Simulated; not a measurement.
# Sc2Si2O7 (C2/m): Si_Sc, q = 0, part 2 of 3

Wanted: the geometry of Si_Sc at charge 0 in Sc2Si2O7 (C2/m), and the states that it brings. We take a cell of 88 host atoms with 1 Sc taken out and 1 Si put in.

Plane-wave PAW DFT, PBEsol; relaxation and single points of a defect supercell.

So far: Set-up; Geometry, PBEsol.

## Step 3: Single point

Level of this step: plane-wave PAW DFT, PBEsol; single point of a neutral defect supercell on the structure relaxed with PBEsol.

Defect states can disperse in a cell of this size, so the energy is taken again at a 2×2×2 shifted mesh, on the relaxed structure. This run also reports how far each state near the gap is spread, and the spin density at the nuclei.

The sampling is now a 2×2×2 shifted mesh.

Input file q0_M1.point/input.yaml:

```yaml
crystal:
  checkpoint: "../q0_M1.relax.run"
  host: checkpoint
basis:
  ecutwfc: 420
  xc_grid: 2
hamiltonian:
  xc: pbesol
kpoints:
  mp_grid: { grid: [2, 2, 2], shift: [0.5, 0.5, 0.5] }
magnetization:
  spin_polarized: true
  initial_magnetization: 1
  spin_locking: { lock_magnetization: hard }
scf:
  occupations: { method: fermi_dirac, width: 0.01 }
  max_iter: 100
output:
  forces: true
  eigenvalues: true
  charged_corrections:
    epsilon: [[3.73, 0.0, 0.05], [0.0, 3.63, 0.0], [0.05, 0.0, 3.43]]
    static_epsilon: [[12.14, 0.0, -0.56], [0.0, 10.01, 0.0], [-0.56, 0.0, 9.26]]
    defect_position: [0.654838, 0.345162, 0.5]
  eigenstates: { localisation: true }
  populations: true
  efg: {}
  band_densities: [{ bands: [v1, v1] }, { bands: [c1, c1] }]
  write_density: true
  write_potential: true
  volumetric_format: npy
  elf: true
checkpoint:
  read: "../q0_M1.relax.run"
  write: "../q0_M1.point.run"
  compress: false
  write_wavefunctions: false
  write_every: 100000
```

Command:

```bash
$ dft run input.yaml --threads 4 --pin off --max-ram 6594MiB --backend cpu --events-out ev --progress --plain --runs-dir out
```

Numbers of over 12 decimals in the logs are rounded to 6 here.

The program printed:

```text
[...]
crystal.checkpoint: the structure is that of <dir>, a `relax` run, at its step 10: its result, under pbesol at a charge of 0 e; 88 atoms read, 0 with a starting moment; crystal.structure_sha256 for this input is
[...]
Crystal: 88 atoms, lattice volume = 1007.894 Å³
Basis set: ecut = 420 eV, 19713 PW (Γ), exchange–correlation on 144×144×128 points (8 copies of the dense FFT grid, shifted against one another)
Bands: 373, of which v1, the nominal top of the filled ones, is band 285 counted from 1 (284 counted from 0)
Symmetry: 1 space group operations
[...]
k-points: 4 of 8 (time reversal used)
[...]
Stability of the state it starts from, as read at its close in the collinear treatment: not read negative (Ritz values of 1 − χ₀K, real part plus size of imaginary part, from 1.0 to 1.2, by its mixing steps under no symmetry); [...]
Starting moments: Σ|m| = 1 μB on 88 of 88 sites; this step starts from the density that it was given
[...]
iter 1 solved again at ethr=3.51e-7 eV; its pass at ethr=3.10e-3 eV (dr2=1.99e-3 eV) is discarded
[...]
SCF iter   7: F=-73779.316160 eV  HF=-73779.316160 eV  |F-HF|=2.10e-9  |Δ(HF+E_count)|=   1.63e-8  Δρ=4.10e-7 (↑4.10e-7 ↓4.10e-7)  dr2=6.85e-9  dr2_m=1.71e-10  M=1.000 μB ∫|m|=1.042 μB  ethr=9.80e-12  ⟨swp⟩=7.0  Hψ=13577  notcnv=0
SCF 1 converged in 7 iterations: F = -73779.316160 eV  dr2 = 6.85e-9
[...]
SCF converged after 7 iterations
[...]
Magnetization: 1.0000 μB (285.0000 up, 284.0000 down)
Absolute magnetization: 1.0430 μB (∫|ρ↑−ρ↓|, with the PAW one-centre terms)
[...]
Per-site moments (μB) at R_I (Å): [(0.00152423, 0.857368), (6.153697838753085e-5, 0.854847), (5.299739796297926e-5, 0.665022), [... 85 left out ...]
Free energy (F): -73779.316160 eV
[...]
Internal energy: -73779.316160 eV  (E = F + TS)
E sigma→0 (E₀):  -73779.316160 eV
Fermi energy:    9.566503 (↑ 9.803977, ↓ 8.092613) eV
[...]
--- Forces (eV/Å), atoms counted from 1 ---
  atom   1  Sc     0.01581462     0.00110632    -0.01455350
  atom   2  Sc     0.00191694    -0.00298181     0.00092251
  [... 1 atom left out ...]
  atom   4  Si     0.00312152    -0.00965324     0.01785821
  atom   5  O     -0.03392456     0.01649000    -0.01833889
  [... 46 atoms left out ...]
  atom  52  O      0.01305429     0.01512331     0.00748040
  [... 2 atoms left out ...]
  atom  55  O     -0.00188898    -0.03396849    -0.01426248
  atom  56  Si     0.03258960     0.01931077    -0.00033813
  atom  57  Sc    -0.00289275     0.02166246     0.00555335
  [... 1 atom left out ...]
  atom  59  Si     0.01029045     0.01470825    -0.01646414
  [... 2 atoms left out ...]
  atom  62  O     -0.03284792    -0.00238176     0.01679753
  [... 2 atoms left out ...]
  atom  65  O      0.00641619    -0.02877315     0.01265290
  [... 17 atoms left out ...]
  atom  83  O      0.02821278     0.02263541     0.01626676
  [... 5 atoms left out ...]
  max |Σ_I F_I| component: 1.28e-5 eV/Å
--- PAW observables at the nuclei: V_zz in 10²¹ V/m², potentials from the cell's mean, atoms counted from 1 ---
  [... 6 lines on atoms farther from the defect left out ...]
  atom   4  Si V_zz =    -1.469108   η = 0.8122   by run symmetry: allowed
            electrostatic potential = -1358.189330 V   contact ρ = 12752.889795 e/Å³   contact ρ_s (e/Å³): all electrons +0.039350, valence +0.040503
  atom   5  O  V_zz =    +7.608790   η = 0.6141   by run symmetry: allowed
[...]
atom  52  O  V_zz =    +4.520080   η = 0.2152   by run symmetry: allowed
[...]
atom  55  O  V_zz =    +8.389832   η = 0.8044   by run symmetry: allowed
[...]
atom  56  Si V_zz =    -3.909473   η = 0.2931   by run symmetry: allowed
[...]
atom  57  Sc V_zz =    +3.956639   η = 0.7066   by run symmetry: allowed
[...]
atom  59  Si V_zz =    +1.872891   η = 0.1557   by run symmetry: allowed
[...]
atom  62  O  V_zz =    +6.384148   η = 0.7729   by run symmetry: allowed
[...]
atom  65  O  V_zz =    +7.788297   η = 0.8188   by run symmetry: allowed
[...]
atom  83  O  V_zz =    +4.203921   η = 0.6548   by run symmetry: allowed
[...]
--- Band table (eV; the first three rows and the last of 8) ---
[...]
[... further k-points left out ...]
--- Löwdin populations: 88 sites ---
  site symbol       q [e]    m [muB]
     0     Sc      9.6903     0.0027
     1     Sc      9.7110     0.0007
  [... 1 atom left out ...]
     3     Si      2.3435     0.0041
     4      O      6.7386     0.0682
  [... 46 atoms left out ...]
    51      O      6.7502     0.0070
  [... 2 atoms left out ...]
    54      O      6.7288     0.0277
    55     Si      2.7448     0.6098
    56     Sc      9.7097     0.0337
  [... 1 atom left out ...]
    58     Si      2.3534     0.0050
  [... 2 atoms left out ...]
    61      O      6.7291     0.0195
  [... 2 atoms left out ...]
    64      O      6.7271     0.0431
  [... 17 atoms left out ...]
    82      O      6.7436     0.0740
  [... 5 atoms left out ...]
  spilling = 0.008182 (of n_electrons = 569.000000)
--- Band densities, each state counted as filled ---
  window                                       electrons  max residual (eV)  cut levels
  bands: [v1, v1]                    1.000000 + 1.000000             2.6e-4           0
  bands: [c1, c1]                    1.000000 + 1.000000             5.8e-5           0
```

It took 4.5 min on 4 threads of Arm Neoverse V2, shared host; peak memory 4.8 GiB.

Under PBEsol at a 2×2×2 shifted mesh the largest force component on this structure is 0.03 eV/Å.

States next to the filling edge at the first k-point, on the run's own zero (eigenstates.tsv). The participation number counts the atoms that a state is spread over, of 88; bands count from 0.

```csv
spin,band,energy (eV),occupation,participation,largest share on,share
down,278,5.846,1.00,23.7,O11,0.09
down,279,5.904,1.00,13.0,O77,0.17
down,280,5.943,1.00,14.4,O52,0.21
down,281,5.983,1.00,16.1,O52,0.18
down,282,6.046,1.00,13.0,O83,0.20
down,283,6.099,1.00,6.4,O83,0.35
down,284,10.099,0.00,6.0,Si56,0.37
down,285,10.599,0.00,12.8,Sc13,0.16
down,286,10.707,0.00,15.2,Sc13,0.15
down,287,10.806,0.00,18.6,Sc35,0.10
down,288,10.850,0.00,16.7,Sc2,0.12
up,279,5.889,1.00,16.2,O77,0.13
up,280,5.931,1.00,17.9,O52,0.17
up,281,5.960,1.00,18.8,O52,0.13
up,282,6.014,1.00,18.7,O52,0.14
up,283,6.065,1.00,8.1,O83,0.29
up,284,9.062,1.00,4.5,Si56,0.43
up,285,10.586,0.00,11.9,Sc12,0.17
up,286,10.700,0.00,16.8,Sc13,0.12
up,287,10.781,0.00,15.6,Sc57,0.16
up,288,10.843,0.00,17.2,Sc23,0.12
up,289,10.915,0.00,10.1,Sc57,0.26
```

Under PBEsol at the first k-point of a 2×2×2 shifted mesh, the highest filled state is spin up, spread over 5 of 88 atoms, and the lowest empty one, 1.04 eV above it, is spin down, spread over 6 of 88 atoms.

Valence electrons by atom (Löwdin), nearest atoms first, with the excess over far atoms of the same element, which can also hold differences between inequivalent host sites (the log counts sites from 0):

```
atom  distance from the centre (Å)  electrons  excess
Si56                          0.41      2.745   0.389
 O55                          1.92      6.729  -0.027
 O65                          1.98      6.727  -0.029
  O5                          2.02      6.739  -0.017
 O62                          2.11      6.729  -0.027
 O83                          2.19      6.744  -0.012
 O52                          2.56      6.750  -0.006
Sc57                          3.25      9.710   0.000
```

The largest moments in the atoms' spheres: Si56 0.16, O83 0.07, O5 0.06, O65 0.04, O55 0.03, O62 0.02 μB.

Contact couplings A = (2/3) μ0 ge μB gN μN ρs / (2S h), for each element's most abundant magnetic isotope:

| atom | isotope | distance from the centre (Å) | contact spin density (e/Å³) | A (MHz) |
| --- | --- | --- | --- | --- |
| Si56 | 29Si | 0.41 | 16.2 | -2133.9 |
| O83 | 17O | 2.19 | 1.21 | -108.4 |
| O5 | 17O | 2.02 | 1.09 | -98.1 |
| O65 | 17O | 1.98 | 0.791 | -71.0 |
| O55 | 17O | 1.92 | 0.648 | -58.2 |
| O62 | 17O | 2.11 | 0.359 | -32.2 |
| O52 | 17O | 2.56 | 0.166 | -15.0 |
| Sc57 | 45Sc | 3.25 | 0.0617 | 9.9 |
| Si80 | 29Si | 3.39 | 0.0669 | -8.8 |
| Sc13 | 45Sc | 3.50 | 0.0543 | 8.8 |

Spin density in the bc plane at fractional x = 0.655, through the centre, with atoms of Sc and O and Si within 0.45 Å of it.

Ten even steps from '0' (0.00 e/Å³) to '9' (0.26 e/Å³), each cell a mean:
```
000000000000000000000000000000
000000000000000000000000000000
000000000000000000000000000000
000000000000000000000000000000
000000000000000000000000000000
000000000000000000000000000000
000000000000000000000000000000
000000000000000000000000000000
000000000011000100000000000000
000000000134200110000000000000
000000000158510000000000000000
000000000159620000000000000000
000000000269510000000000000000
000000000255210000000000000000
000000110121100000000000000000
000000100000000000000000000000
000000000000000000000000000000
000000000000000000000000000000
000000000000000000000000000000
000000000000000000000000000000
000000000000000000000000000000
000000000000000000000000000000
000000000000000000000000000000
000000000000000000000000000000
```
Columns run along b (10.7 Å), rows up along c (9.4 Å). Atoms in or near the plane, at fractional coordinates: Sc at (0.35, 0.00), O at (0.20, 0.37), Si at (0.31, 0.50), Si at (0.11, 0.70), O at (0.04, 0.61), O at (0.20, 0.86), Sc at (0.85, 0.01), Si at (0.61, 0.21), O at (0.54, 0.10), O at (0.70, 0.36), Sc at (0.84, 0.50), Si at (0.61, 0.70), O at (0.70, 0.86).

Valence density in the bc plane at fractional x = 0.655, through the centre, with atoms of Sc and O and Si within 0.45 Å of it. It is the smooth field of the valence electrons, not physical close to the nuclei.

Ten steps, logarithmic in the rise over the least value, from '_' (0.0 e/Å³) to '@' (7.2 e/Å³), each cell a mean:
```
....__....::::--**%%@@@@**--............::::--**%%@@%%**::..
______::--++++====**##**--..________..--++++====****++--..__
____..--++####**--::::::....______..--++####**==::::::....__
__..::==**%%%%**--..____________..::==**%%%%**--..__________
__..::==**##**==::______________..::==**##**==::..__________
..::----==++==::..____________..::::--==++==::..____________
::------------::..__________..::------::----::..__________..
==++++==----::::....______..::==++++==------::....______..--
####**++--------::::::....::==**##**++----::::::........--++
%%%%**==::::::----------::--==**##**==::::::::::==++++--==**
****++--....::--------------==++++==--......::==##%%%%**==++
==--::......::--::..--==--::::----::........--**@@@@@@##==--
........::--====--::----::..............::::--**@@@@%%**::..
______::==**##**++----::::..________..--++++==++**##**--..__
____..--**%%%%##++--::....________..--++####**==----::..____
____..==**%%%%##==::..__________..::==**%%##**--..__________
__..::--++****==::..____________..::==**##**==::..__________
..::::--======::..____________..::----==++==::..____________
::--==--::--::::..__________..::------::----::..__________..
++**++==----::::....______..::==++++==----::::....______..--
######++--::::::::........::==**##**++----::::::........::++
##%%**==::::::::::--++++====**%%%%**==::::::::::==++++==--++
****==::......::==##%%%%**==++##**++--......::==##@@%%##====
----::........::**@@@@@@##==--====::........::**@@@@@@##==--
```
Columns run along b (10.7 Å), rows up along c (9.4 Å). Atoms in or near the plane, at fractional coordinates: Sc at (0.35, 0.00), O at (0.20, 0.37), Si at (0.31, 0.50), Si at (0.11, 0.70), O at (0.04, 0.61), O at (0.20, 0.86), Sc at (0.85, 0.01), Si at (0.61, 0.21), O at (0.54, 0.10), O at (0.70, 0.36), Sc at (0.84, 0.50), Si at (0.61, 0.70), O at (0.70, 0.86).

Electrostatic potential energy in the bc plane at fractional x = 0.655, through the centre, with atoms of Sc and O and Si within 0.45 Å of it. With pseudopotentials it is smooth inside the atoms' cores, unlike the true potential.

Ten even steps from '_' (-46 eV) to '@' (13 eV), each cell a mean:
```
@@@@@@@@@@@@@@%%++..____==##@@@@@@@@@@@@@@@@%%++..__..++##@@
@@@@@@@@@@@@%%%%##++==++##%%@@@@@@@@@@@@%%%%%%##++==++##%%@@
@@@@@@@@%%====##%%%%##%%@@@@@@@@@@@@@@%%====##%%%%%%%%@@@@@@
@@@@@@@@**::--##@@@@@@@@@@@@@@@@@@@@@@**----##@@@@@@@@@@@@@@
@@@@%%##**++**@@@@@@@@@@@@@@@@@@@@%%##**++**@@@@@@@@@@@@@@@@
@@%%**--::++%%@@@@@@@@@@@@@@@@@@%%**--::++##@@@@@@@@@@@@@@@@
@@##--____--##@@@@@@@@@@@@@@@@@@##==____--##@@@@@@@@@@@@@@@@
%%##==..::++%%@@@@@@@@@@@@@@@@@@##==....++%%@@@@@@@@@@@@@@@@
++==++****##%%@@@@@@@@@@@@@@@@##++******%%@@@@@@@@%%%%@@@@%%
----**%%%%@@@@%%##****%%@@@@@@**++##%%%%@@@@@@%%##****##%%##
****%%@@@@@@%%##--..::++%%@@@@%%%%@@@@@@@@@@%%**--..::++##%%
@@@@@@@@@@@@%%++..____==%%@@@@@@@@@@@@@@@@@@%%++______--##@@
@@@@@@@@@@@@%%++..__..++%%@@@@@@@@@@@@@@@@@@%%++..__..++%%@@
@@@@@@@@@@##++**++==**%%@@@@@@@@@@@@@@@@@@%%%%##==--++##%%@@
@@@@@@@@##--::==%%%%%%@@@@@@@@@@@@@@@@%%++++##%%%%##%%@@@@@@
@@@@@@@@**::::++@@@@@@@@@@@@@@@@@@@@@@**--==##@@@@@@@@@@@@@@
@@@@%%##**++**%%@@@@@@@@@@@@@@@@@@%%##**++**@@@@@@@@@@@@@@@@
@@%%**----++##@@@@@@@@@@@@@@@@@@%%**--::++%%@@@@@@@@@@@@@@@@
@@%%==..__--##@@@@@@@@@@@@@@@@@@##--____--##@@@@@@@@@@@@@@@@
%%##++::::++%%@@@@@@@@@@@@@@@@%%##==..::++%%@@@@@@@@@@@@@@@@
++==++**##%%@@@@@@@@%%%%%%@@@@**==++****%%@@@@@@@@%%%%%%@@%%
==--**%%@@@@@@@@%%##****##%%##----**%%%%@@@@@@%%##++++##%%%%
####@@@@@@@@@@%%##--....==##%%****%%@@@@@@@@%%**--__..==##%%
@@@@@@@@@@@@@@%%++______--##@@@@@@@@@@@@@@@@%%++______--##@@
```
Columns run along b (10.7 Å; values clipped at the 3rd and 97th percentile), rows up along c (9.4 Å). Atoms in or near the plane, at fractional coordinates: Sc at (0.35, 0.00), O at (0.20, 0.37), Si at (0.31, 0.50), Si at (0.11, 0.70), O at (0.04, 0.61), O at (0.20, 0.86), Sc at (0.85, 0.01), Si at (0.61, 0.21), O at (0.54, 0.10), O at (0.70, 0.36), Sc at (0.84, 0.50), Si at (0.61, 0.70), O at (0.70, 0.86).

[end of part 2 of 3]

[Logs are printed without paths, hosts, clocks, repeated set-up lines and the standing remarks that a program may print on its own settings, such as how far it seeks lower states.]

[Hosts, paths, dates, database ids (printed as entryN), source tags and the programs' standing remarks are cut or masked in the printed files.]

[A defect's name tells the site on which it was built; relaxed atoms can leave that site.]

[For some hosts the program warned that the k-mesh of the response run may be too coarse for force constants and the static dielectric constant; such warnings are not shown here.]
